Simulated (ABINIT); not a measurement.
## Mo: heat capacity C_V against temperature, fitted and tested on a withheld row

System: Mo, 1 Mo in the cell, space group Im-3m. Cell as run: a = 2.711, b = 2.711, c = 2.711 Å, angles 109.5, 109.5, 109.5°, 1 atoms. From the study “Mo (Im-3m): phonons and their coupling to the electrons”.

Method: DFT PBEsol, scalar-relativistic, plane waves, PseudoDojo norm-conserving pseudopotentials (ABINIT 10.8.3). Settings shared by all rows: cutoff 36 Ha, 12×12×12 k-mesh, nonlocal form Legendre, Gaussian occupations, smearing width 0.01 Ha, 4×4×4 q-mesh, DOS mesh 20×20×20. The base run prints -0.59 GPa, mostly the error of a finite basis; the relaxation, with a smoothed and higher cutoff, had brought the cell to rest. These are harmonic frequencies at zero temperature: anharmonic shifts and linewidths and thermal expansion are left out.

Harmonic thermodynamic functions per atom, summed over the density of states scaled to three modes an atom; melting is ignored.

Computed values, one withheld:

| temperature (K) | heat capacity C_V (J/mol-atom/K) |
| --- | --- |
| 0 | 0.00 |
| 50 | 3.60 |
| 100 | 13.36 |
| 200 | 21.04 |
| 300 | 23.09 |
| 400 | ? |
| 500 | 24.25 |
| 600 | 24.46 |
| 700 | 24.59 |
| 800 | 24.67 |
| 900 | 24.73 |
| 1000 | 24.77 |

Q: Choose a law, fit it, and give the withheld heat capacity C_V (temperature = 400 K).

**Law.** At high temperature the harmonic heat capacity approaches 3R as C_V = 3R (1 − Θ²/20T² + b/T⁴), a parabola in 1/T², with Θ the second-moment Debye temperature. Only rows above 0.85 × 3R are used. In symbols, C_V = c0 + c1 w + c2 w², w = 10⁴/T², with heat capacity C_V in J/mol-atom/K.

**Fit.** Least squares on 7 rows gives c0 = 24.9479, c1 = -17.84 and c2 = 10.0656.

| temperature (K) | w | computed | fit | computed − fit |
| --- | --- | --- | --- | --- |
| 300 | 0.11111 | 23.09 | 23.090 | 0.000 |
| 500 | 0.04 | 24.25 | 24.250 | 0.000 |
| 600 | 0.027778 | 24.46 | 24.460 | 0.000 |
| 700 | 0.020408 | 24.59 | 24.588 | 0.002 |
| 800 | 0.015625 | 24.67 | 24.672 | -0.002 |
| 900 | 0.012346 | 24.73 | 24.729 | 0.001 |
| 1000 | 0.01 | 24.77 | 24.771 | -0.001 |

The intercept, 24.95, stands against 3R = 24.94 J/(mol K). From the linear term, Θ = √(−20 × 10⁴ c1 / c0) = 378 K.

**Prediction.** At temperature = 400 K, w = 0.0625, so the law predicts 23.872 J/mol-atom/K. The computed value is 23.88 J/mol-atom/K, 0.008 above the prediction (under 0.1 % of it). The row lies between fitted rows, so this is an interpolation. The miss is 7.4 times the rms residual of the fit, 0.001.

Wall times in the study that this comes from, which may hold more runs than are used here (ABINIT, PBEsol, Mo, 1 atom, k-mesh 12×12×12, cutoff 36 Ha), on shared hosts:

| run | q-mesh | hardware | wall time |
| --- | --- | --- | --- |
| single point | – | 4 MPI ranks of Intel Xeon Platinum 8488C (Sapphire Rapids) | 8.3 s |
| phonons by linear response | 4×4×4 | 4 MPI ranks of Intel Xeon Platinum 8488C (Sapphire Rapids) | 23 min |
| phonon density of states | 4×4×4 | 1 thread of Intel Xeon Platinum 8488C (Sapphire Rapids) | 0.93 s |

Each time is that of one step. Some steps read the files of earlier runs, which need not all be listed here.

[Hosts, paths, dates, database ids (printed as entryN), source tags and the programs' standing remarks are cut or masked in the printed files.]
